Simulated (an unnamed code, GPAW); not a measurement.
**Optical spectrum of NbAuS3 (model structure), level by level**

Aim: to see which settings the spectrum of NbAuS3 (model structure) depends on. The cell was made here by substitution or stacking, whether or not such a phase is known. It was built so: All Ag replaced by Au and O replaced by S in the Pm-3m structure of NbAgO3. The cell is first relaxed with the unnamed code.

Main program and level: GPAW 26.7.0; DFT, revPBE, plane-wave PAW (GPAW data sets), scalar-relativistic, RPA, optical limit.

Most raw output is cut from this account.

### 1. Starting point

Symmetry: Pm-3m, No. 221, cubic system. The conventional cell has a = 4.795 Å, b = 4.795 Å, c = 4.795 Å, α = 90.00°, β = 90.00°, γ = 90.00°. Au has 12 S at 3.39 Å nearest. Nearest to Nb lie 6 S at 2.40 Å. Nearest to S lie 2 Nb at 2.40 Å. All Ag replaced by Au and O replaced by S in the Pm-3m structure of NbAgO3. Farther neighbours and most contacts between anions are not listed.

### 2. Relaxation

The structure was built or cut out here, so it is relaxed before any spectrum is computed.

This step: DFT, revPBE, plane-wave PAW, default files, scalar-relativistic, relaxation (unnamed code).

input.yaml reads:

```yaml
crystal:
  lattice:
    - [4.7954484, 0.0, 0.0]
    - [0.0, 4.7954484, 0.0]
    - [0.0, 0.0, 4.7954484]
  atoms:
    - { symbol: Au, position: [0.5, 0.5, 0.5] }
    - { symbol: Nb, position: [0.0, 0.0, 0.0] }
    - { symbol: S, position: [0.0, 0.0, 0.5] }
    - { symbol: S, position: [0.0, 0.5, 0.0] }
    - { symbol: S, position: [0.5, 0.0, 0.0] }
kpoints:
  mp_grid: { grid: [5, 5, 5] }
scf:
  occupations: { method: fermi_dirac, width: 0.05 }
hamiltonian:
  xc: revpbe
output:
  forces: true
  stress: true
  write_density: true
  write_potential: true
  elf: true
  volumetric_format: npy
relax:
  f_tol: 0.02
  max_steps: 50
  cell: {}
```

The run is started by

```console
$ dft run input.yaml --threads 1 --pin off --max-ram 4096MiB --backend cpu --events-out ev --progress --plain --runs-dir out
```

The job ended after 8.5 s (1 thread of Arm Neoverse V2, shared host; peak memory 0.38 GiB).

The steps of the relaxation:

```
step  energy less that of the first step (eV)  largest force component (eV/Å)  pressure (GPa)  volume (Å³)
   1                                   0.0000                          0.0000            1.72       110.28
   2                                  -0.0118                          0.0000           -0.11       112.75
   3                                  -0.0119                          0.0000            0.00       112.60
  4*                                  -0.0122                          0.0000            0.00       112.60
```

Relaxation steps marked * repeat the geometry before them on a plane-wave basis chosen anew for their cell, so energy and pressure can jump there.

Forces are held to the 48 operations that the run works with; a distortion that breaks them can't arise in this run.

| conventional cell, symmetrised | before | after | change |
| --- | --- | --- | --- |
| a (Å) | 4.795 | 4.829 | +0.7 % |
| b (Å) | 4.795 | 4.829 | +0.7 % |
| c (Å) | 4.795 | 4.829 | +0.7 % |
| volume (Å³/atom) | 22.06 | 22.52 | +2.1 % |

The relaxed structure:

```xyz
5
Lattice="4.8288 0.0000 0.0000 0.0000 4.8288 0.0000 0.0000 0.0000 4.8288" Properties=species:S:1:pos:R:3 pbc="T T T"
Au    2.4144    2.4144    2.4144
Nb    0.0000    0.0000    0.0000
S     0.0000    0.0000    2.4144
S     0.0000    2.4144    0.0000
S     2.4144    0.0000    0.0000
```

The relaxation ends with a pressure of 0.00 GPa.

### 3. Ground state

First the ground state: is it a metal or has it a gap?

This step: DFT, revPBE, plane-wave PAW (GPAW data sets), scalar-relativistic, ground state (GPAW 26.7.0).

gs.py reads:

```python
from ase import Atoms
from ase.dft.bandgap import bandgap
from gpaw import GPAW, PW, FermiDirac

atoms = Atoms(['Au', 'Nb', 'S', 'S', 'S'],
              cell=[[4.82881452, 0.00000000, 0.00000000],
                    [0.00000000, 4.82881452, 0.00000000],
                    [0.00000000, 0.00000000, 4.82881452]],
              scaled_positions=[[0.50000000, 0.50000000, 0.50000000],
                                [0.00000000, 1.00000000, 1.00000000],
                                [1.00000000, 0.00000000, 0.50000000],
                                [0.00000000, 0.50000000, 0.00000000],
                                [0.50000000, 0.00000000, 1.00000000]],
              pbc=[True, True, True])
atoms.calc = GPAW(mode=PW(450), xc='revPBE', kpts={'size': (5, 5, 5), 'gamma': True},
                  occupations=FermiDirac(0.05), maxiter=150, txt='gs.txt')
print('energy (eV)', atoms.get_potential_energy())
print('Fermi level (eV)', atoms.calc.get_fermi_level())
print('valence electrons', atoms.calc.get_number_of_electrons())
print('gap (eV)', bandgap(atoms.calc, output=None)[0])
print('direct gap (eV)', bandgap(atoms.calc, direct=True, output=None)[0])
atoms.calc.write('gs.gpw')
```

The run is started by

```console
$ OMP_NUM_THREADS=1 python gs.py
```

Read-outs, printed or worked out from the files:

| Property | Result |
| --- | --- |
| energy | -24.03 eV |
| Fermi energy | 5.084 eV |
| electrons | 42 |

There are states at the Fermi level within the smearing, so the occupations stay smeared and the carriers get a Drude term.

### 4. Bands for the response

The response needs many more empty bands than the density does.

This step: DFT, revPBE, plane-wave PAW (GPAW data sets), scalar-relativistic, bands at fixed density (GPAW 26.7.0).

nscf.py reads:

```python
from ase.dft.bandgap import bandgap
from gpaw import GPAW, FermiDirac

calc = GPAW('gs.gpw').fixed_density(kpts={'size': (8, 8, 8), 'gamma': True}, nbands=65, convergence={'bands': 59},
                                    occupations=FermiDirac(0.05), txt='nscf.txt')
print('gap (eV)', bandgap(calc, output=None)[0])
print('direct gap (eV)', bandgap(calc, direct=True, output=None)[0])
print('top band over the Fermi level (eV)', min(calc.get_eigenvalues(kpt=k)[58] for k in range(len(calc.get_ibz_k_points()))) - calc.get_fermi_level())
calc.write('full.gpw', mode='all')
```

The run is started by

```console
$ OMP_NUM_THREADS=1 python nscf.py
```

### 5. Dielectric function, RPA

Local fields let the induced charge screen the field inside the cell, which as a rule lowers ε, most along directions where the density is uneven.

This step: DFT, revPBE, plane-wave PAW (GPAW data sets), scalar-relativistic, RPA, optical limit (GPAW 26.7.0).

df.py reads:

```python
from gpaw.response.df import DielectricFunction

df = DielectricFunction('full.gpw', frequencies={'type': 'nonlinear', 'domega0': 0.03, 'omega2': 8},
                        ecut=50,
                        eta=0.2,
                        nbands=59,
                        rate=0.1,
                        txt='df.txt')
for direction in ['x']:
    df.get_dielectric_function(xc='RPA', direction=direction, filename=f'df_{direction}.csv')
```

The run is started by

```console
$ OMP_NUM_THREADS=1 python df.py
```

Sum at mesh points, not converged in k. Table of Im ε, E ∥ x by photon energy; read off at these points:

```
photon energy (eV)  Im ε, E ∥ x
               1.0         25.0
               2.0         14.1
               2.2         14.8
               3.0         6.42
               4.0         5.12
               5.0         3.90
               6.0         4.83
               7.0         3.51
               8.0         3.05
               9.0         2.58
              10.0         1.78
              11.0         1.30
              12.0         1.24
              13.0         1.24
              14.0         1.17
              15.0         1.18
              16.0         1.08
              17.0        0.837
              18.0        0.784
              19.0        0.745
              20.0        0.675
              21.0        0.598
```

The Im ε, E ∥ x has a distinct peak at 2.21 eV. 

### 6. Local-field cutoff, 15 eV

The size of the dielectric matrix is changed.

Changes to df.py since step 5:

```diff
@@ -3,3 +3,3 @@
 df = DielectricFunction('full.gpw', frequencies={'type': 'nonlinear', 'domega0': 0.03, 'omega2': 8},
-                        ecut=50,
+                        ecut=15,
                         eta=0.2,
```

The run is started by

```console
$ OMP_NUM_THREADS=1 python df.py
```

The local-field cutoff is low, so local fields may not be converged.

The runs together. The Im ε by photon energy; read off at these points:

| photon energy (eV) | base run | local-field cutoff, 15 eV |
| --- | --- | --- |
| 0.50 | 42.6 | 42.8 |
| 1.00 | 25.0 | 25.3 |
| 1.50 | 13.5 | 13.8 |
| 2.00 | 14.1 | 14.5 |
| 2.21 | 14.8 | 15.2 |
| 2.50 | 11.3 | 11.5 |
| 3.00 | 6.42 | 6.64 |
| 3.50 | 4.51 | 4.66 |
| 4.00 | 5.12 | 5.24 |
| 4.50 | 5.04 | 5.16 |
| 5.00 | 3.90 | 3.99 |
| 5.50 | 4.12 | 4.27 |
| 6.00 | 4.83 | 5.13 |
| 6.50 | 3.65 | 4.03 |
| 7.00 | 3.51 | 4.10 |
| 7.50 | 3.70 | 4.50 |
| 8.00 | 3.05 | 3.54 |
| 8.50 | 2.40 | 2.89 |
| 9.00 | 2.58 | 3.29 |
| 9.50 | 2.31 | 2.71 |
| 10.00 | 1.78 | 2.04 |
| 10.50 | 1.54 | 1.79 |
| 11.00 | 1.30 | 1.67 |
| 11.50 | 1.39 | 1.90 |
| 12.00 | 1.24 | 1.67 |
| 12.50 | 1.27 | 1.77 |
| 13.00 | 1.24 | 1.72 |
| 13.50 | 1.20 | 1.63 |
| 14.00 | 1.17 | 1.62 |
| 14.50 | 1.21 | 1.50 |
| 15.00 | 1.18 | 1.37 |
| 15.50 | 1.11 | 1.27 |
| 16.00 | 1.08 | 1.19 |
| 16.50 | 0.984 | 0.928 |
| 17.00 | 0.837 | 0.835 |
| 17.50 | 0.766 | 0.742 |
| 18.00 | 0.784 | 0.730 |
| 18.50 | 0.780 | 0.661 |
| 19.00 | 0.745 | 0.536 |
| 19.50 | 0.664 | 0.421 |
| 20.00 | 0.675 | 0.401 |
| 20.50 | 0.709 | 0.302 |
| 21.00 | 0.598 | 0.280 |
| 21.50 | 0.543 | 0.286 |

### 7. ALDA kernel

ALDA on top of RPA lets exchange and correlation respond too.

This step: DFT, revPBE, plane-wave PAW (GPAW data sets), scalar-relativistic, linear-response TDDFT with the ALDA kernel, optical limit (GPAW 26.7.0).

df.py reads:

```python
from gpaw.response.df import DielectricFunction

df = DielectricFunction('full.gpw', frequencies={'type': 'nonlinear', 'domega0': 0.03, 'omega2': 8},
                        ecut=50,
                        eta=0.2,
                        nbands=59,
                        rate=0.1,
                        txt='df.txt')
for direction in ['x']:
    df.get_dielectric_function(xc='ALDA', direction=direction, filename=f'df_{direction}.csv')
```

The run is started by

```console
$ OMP_NUM_THREADS=1 python df.py
```

The runs together. Table of Im ε by photon energy; read off at these points:

| photon energy (eV) | base run | ALDA kernel |
| --- | --- | --- |
| 0.50 | 42.6 | 42.7 |
| 1.00 | 25.0 | 25.1 |
| 1.50 | 13.5 | 13.6 |
| 2.00 | 14.1 | 14.2 |
| 2.21 | 14.8 | 14.9 |
| 2.50 | 11.3 | 11.3 |
| 3.00 | 6.42 | 6.48 |
| 3.50 | 4.51 | 4.56 |
| 4.00 | 5.12 | 5.16 |
| 4.50 | 5.04 | 5.07 |
| 5.00 | 3.90 | 3.90 |
| 5.50 | 4.12 | 4.15 |
| 6.00 | 4.83 | 4.86 |
| 6.50 | 3.65 | 3.72 |
| 7.00 | 3.51 | 3.64 |
| 7.50 | 3.70 | 3.88 |
| 8.00 | 3.05 | 3.16 |
| 8.50 | 2.40 | 2.54 |
| 9.00 | 2.58 | 2.80 |
| 9.50 | 2.31 | 2.44 |
| 10.00 | 1.78 | 1.84 |
| 10.50 | 1.54 | 1.60 |
| 11.00 | 1.30 | 1.39 |
| 11.50 | 1.39 | 1.52 |
| 12.00 | 1.24 | 1.36 |
| 12.50 | 1.27 | 1.40 |
| 13.00 | 1.24 | 1.39 |
| 13.50 | 1.20 | 1.33 |
| 14.00 | 1.17 | 1.33 |
| 14.50 | 1.21 | 1.33 |
| 15.00 | 1.18 | 1.29 |
| 15.50 | 1.11 | 1.22 |
| 16.00 | 1.08 | 1.18 |
| 16.50 | 0.984 | 1.04 |
| 17.00 | 0.837 | 0.916 |
| 17.50 | 0.766 | 0.849 |
| 18.00 | 0.784 | 0.867 |
| 18.50 | 0.780 | 0.835 |
| 19.00 | 0.745 | 0.778 |
| 19.50 | 0.664 | 0.699 |
| 20.00 | 0.675 | 0.719 |
| 20.50 | 0.709 | 0.644 |
| 21.00 | 0.598 | 0.534 |
| 21.50 | 0.543 | 0.504 |

The Im ε (base run) has a distinct peak at 2.21 eV. 

### 8. Another setting tried

In this try the input is made faulty on purpose, to show what that does.

This step: DFT, revPBE, plane-wave PAW (GPAW data sets), scalar-relativistic, RPA, optical limit (GPAW 26.7.0).

df.py reads:

```python
from gpaw.response.df import DielectricFunction

df = DielectricFunction('full.gpw', frequencies={'type': 'nonlinear', 'domega0': 0.03, 'omega2': 8},
                        ecut=1,
                        eta=0.2,
                        nbands=59,
                        rate=0.1,
                        txt='df.txt')
for direction in ['x']:
    df.get_dielectric_function(xc='RPA', direction=direction, filename=f'df_{direction}.csv')
```

The run is started by

```console
$ OMP_NUM_THREADS=1 python df.py
```

The run finished. A setting was moved off its sound value on purpose, so it serves as a test and not as the result.

The fault put into the input: a local-field cutoff so low that hardly any G vector is left.

The base run's input doesn't have this fault.

The runs together. Im ε against photon energy; read off at these points:

```
photon energy (eV)  sound run  this run
              0.50       42.6      43.1
              1.00       25.0      25.6
              1.50       13.5      13.9
              2.00       14.1      14.6
              2.21       14.8      15.3
              2.50       11.3      11.5
              3.00       6.42      6.58
              3.50       4.51      4.64
              4.00       5.12      5.20
              4.50       5.04      5.07
              5.00       3.90      3.82
              5.50       4.12      4.09
              6.00       4.83      4.88
              6.50       3.65      3.89
              7.00       3.51      4.06
              7.50       3.70      4.47
              8.00       3.05      3.45
              8.50       2.40      2.71
              9.00       2.58      2.97
              9.50       2.31      2.49
             10.00       1.78      2.09
             10.50       1.54      1.82
             11.00       1.30      1.63
             11.50       1.39      1.90
             12.00       1.24      1.83
             12.50       1.27      1.98
             13.00       1.24      2.45
             13.50       1.20      2.65
             14.00       1.17      2.70
             14.50       1.21      2.00
             15.00       1.18      1.52
             15.50       1.11      1.11
             16.00       1.08     0.965
             16.50      0.984     0.803
             17.00      0.837     0.743
             17.50      0.766     0.634
             18.00      0.784     0.575
             18.50      0.780     0.481
             19.00      0.745     0.425
             19.50      0.664     0.350
             20.00      0.675     0.346
             20.50      0.709     0.310
             21.00      0.598     0.319
             21.50      0.543     0.310
```

### 9. Fewer bands

The geometry of step 5 again, with the band count changed.

How many empty bands does the window need?

Changes to df.py since step 8:

```diff
@@ -3,5 +3,5 @@
 df = DielectricFunction('full.gpw', frequencies={'type': 'nonlinear', 'domega0': 0.03, 'omega2': 8},
-                        ecut=1,
+                        ecut=50,
                         eta=0.2,
-                        nbands=59,
+                        nbands=33,
                         rate=0.1,
```

The run is started by

```console
$ OMP_NUM_THREADS=1 python df.py
```

The runs together. Im ε against photon energy; read off at these points:

```
photon energy (eV)  base run  fewer bands
              0.50      42.6         42.5
              1.00      25.0         24.7
              1.50      13.5         13.4
              2.00      14.1         14.0
              2.21      14.8         14.7
              2.50      11.3         11.3
              3.00      6.42         6.45
              3.50      4.51         4.50
              4.00      5.12         5.08
              4.50      5.04         4.98
              5.00      3.90         3.87
              5.50      4.12         4.08
              6.00      4.83         4.85
              6.50      3.65         3.73
              7.00      3.51         3.59
              7.50      3.70         3.84
              8.00      3.05            -
              8.50      2.40            -
              9.00      2.58            -
              9.50      2.31            -
             10.00      1.78            -
             10.50      1.54            -
             11.00      1.30            -
             11.50      1.39            -
             12.00      1.24            -
             12.50      1.27            -
             13.00      1.24            -
             13.50      1.20            -
             14.00      1.17            -
             14.50      1.21            -
             15.00      1.18            -
             15.50      1.11            -
             16.00      1.08            -
             16.50     0.984            -
             17.00     0.837            -
             17.50     0.766            -
             18.00     0.784            -
             18.50     0.780            -
             19.00     0.745            -
             19.50     0.664            -
             20.00     0.675            -
             20.50     0.709            -
             21.00     0.598            -
             21.50     0.543            -
```

The Im ε (base run) has a distinct peak at 2.21 eV. 

### 10. Summary of results

In words: The carriers' damping of 0.1 eV is typed, not computed; it shapes the response at the lowest energies. The run has no spin polarisation; magnetic order or correlation, untested here, could change the spectrum. Spin-orbit coupling is left out although heavy atoms are present. The curves end at 22 eV, about where the summed bands run out. In this version of GPAW the matrix elements of the optical limit are incomplete, which can lower ε − 1 by up to a tenth where first-row anions or d states rule, and shift it by more in d metals. GPAW's carrier term has the form −ωp²/(ω + i·rate)², which damps like twice the rate and fails at low energy, so the curves leave the lowest energies out. In the base run the sum runs over mesh points 0.16 Å⁻¹ apart with no interpolation, so peaks are partly noise of the mesh, and the Drude plasma energy, a sum over the Fermi surface, isn't converged.

[Machine, clock and banner lines and Python warnings are left out of the logs.]

[Logs are printed without paths, hosts, clocks, repeated set-up lines and the standing remarks that a program may print on its own settings, such as how far it seeks lower states.]

[Hosts, paths, dates, database ids (printed as entryN), source tags and the programs' standing remarks are cut or masked in the printed files.]
